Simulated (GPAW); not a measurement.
Consider HfBrN (Pmmn).

```xyz
6
Lattice="3.5609 0.0000 0.0000 0.0000 4.1165 0.0000 0.0000 0.0000 8.6440" Properties=species:S:1:pos:R:3 pbc="T T T"
Hf    1.7805    0.0000    7.7796
Hf    0.0000    2.0583    0.8644
Br    0.0000    0.0000    5.7111
Br    1.7805    2.0583    2.9329
N     0.0000    0.0000    0.3544
N     1.7805    2.0583    8.2896
```

Absorber: atom 5, with 2 Hf at 2.12 Å and 2 Hf at 2.16 Å (4-fold, site symmetry mm2). Method: GPAW, LDA, full core hole (charged cell), 12-atom cell with 5.4 Å between holes, 4×4×4 k points, dipole transitions, Gaussian full width 0.9 eV up to 4 eV, rising linearly to 3.5 eV at 25 eV, without spin-orbit coupling.

What does the N K edge look like?

Main maxima up to 24 eV above the zero (height): 1.1 eV (2.13), 4.6 eV (2.03), 7.7 eV (1.65), 12.5 eV (0.92) and 18.1 eV (0.68). A K edge sees empty p states; the first features are N p mixed into the empty d states of the Hf neighbours, and the broad ones above probably into the cations' higher empty bands. The total-energy difference plus the lowest empty eigenvalue puts the zero at 401.13 eV. One term is added: -7.76 eV, since the hole is spin-paired here and a spin-polarised one costs that much less in the free atom (computed apart). The photon energy is then 393.37 eV. The functional and the charged cell's background leave an error in such absolute values: in the free atom LDA prices this hole 3.5 eV below PBE (computed apart), and PBE is itself good to a few eV.

The N K spectrum (energy from the lowest empty level; intensity scaled to a mean of 1 over the first 20 eV; polarised curves are means over the symmetry-equivalent atoms):

| E (eV) | isotropic | ε ∥ x | ε ∥ y | ε ∥ z |
| --- | --- | --- | --- | --- |
| -2.0 | 0.00 | 0.00 | 0.00 | 0.00 |
| -1.0 | 0.00 | 0.00 | 0.00 | 0.00 |
| 0.0 | 0.13 | 0.09 | 0.23 | 0.07 |
| 1.0 | 2.07 | 1.34 | 2.10 | 2.77 |
| 2.0 | 1.04 | 0.92 | 0.77 | 1.42 |
| 3.0 | 0.80 | 1.09 | 0.69 | 0.62 |
| 4.0 | 1.32 | 2.47 | 0.07 | 1.41 |
| 5.0 | 1.69 | 3.11 | 0.22 | 1.75 |
| 6.0 | 1.27 | 0.72 | 0.90 | 2.18 |
| 7.0 | 1.28 | 0.50 | 2.43 | 0.91 |
| 8.0 | 1.58 | 0.76 | 3.14 | 0.83 |
| 9.0 | 1.07 | 0.64 | 1.84 | 0.71 |
| 10.0 | 0.88 | 0.71 | 1.26 | 0.68 |
| 11.0 | 0.79 | 1.04 | 0.86 | 0.47 |
| 12.0 | 0.89 | 1.38 | 0.88 | 0.40 |
| 13.0 | 0.89 | 1.26 | 0.93 | 0.49 |
| 14.0 | 0.79 | 0.89 | 0.86 | 0.63 |
| 15.0 | 0.69 | 0.57 | 0.78 | 0.71 |
| 16.0 | 0.60 | 0.44 | 0.66 | 0.70 |
| 17.0 | 0.63 | 0.53 | 0.59 | 0.79 |
| 18.0 | 0.68 | 0.64 | 0.55 | 0.85 |
| 19.0 | 0.65 | 0.65 | 0.51 | 0.79 |
| 20.0 | 0.60 | 0.61 | 0.48 | 0.71 |
| 21.0 | 0.57 | 0.58 | 0.45 | 0.68 |
| 22.0 | 0.55 | 0.57 | 0.41 | 0.67 |
| 23.0 | 0.53 | 0.53 | 0.39 | 0.66 |
| 24.0 | 0.50 | 0.51 | 0.37 | 0.63 |
| 25.0 | 0.51 | 0.53 | 0.36 | 0.64 |
| 26.0 | 0.55 | 0.59 | 0.38 | 0.69 |
| 27.0 | 0.60 | 0.63 | 0.43 | 0.74 |
| 28.0 | 0.61 | 0.61 | 0.49 | 0.73 |
| 29.0 | 0.59 | 0.56 | 0.55 | 0.67 |
| 30.0 | 0.59 | 0.52 | 0.62 | 0.62 |
| 31.0 | 0.60 | 0.52 | 0.68 | 0.59 |
| 32.0 | 0.62 | 0.54 | 0.72 | 0.59 |

The holes are only 5.4 Å apart, so the shape is probably not converged with cell size; no larger cell was run here. The mesh is coarse (0.31 Å⁻¹ between points), so small maxima may be mesh ripples. The structure is a published determination, not relaxed.

Measured cost of the runs behind these results (GPAW, LDA, HfBrN, cutoff 500 eV), all on 4 MPI ranks of Intel Xeon 6975P-C (Granite Rapids), shared host:

| run | atoms | k-mesh | spectrum's k-mesh | empty bands | core hole | wall time |
| --- | --- | --- | --- | --- | --- | --- |
| SCF | 6 | 7×6×3 | – | – | – | 12 s |
| core-level spectrum | 12 | 3×3×3 | 4×4×4 | 173 | FCH | 2.4 min |

[Banner, clock and machine lines of the logs are left out without a mark of their own.]

[Logs are printed without paths, hosts, clocks, repeated set-up lines and the standing remarks that a program may print on its own settings, such as how far it seeks lower states.]

[Hosts, paths, dates, database ids (printed as entryN), source tags and the programs' standing remarks are cut or masked in the printed files.]

[Lists of maxima count a maximum above −3 eV only where it reaches 4 % of the highest in the window and stands out from its surroundings by 2 % of it (1.5 % where it reaches 55 %); shoulders and weaker maxima are passed over, and of the rest the first, up to two pre-edge ones and the few strongest are named.]
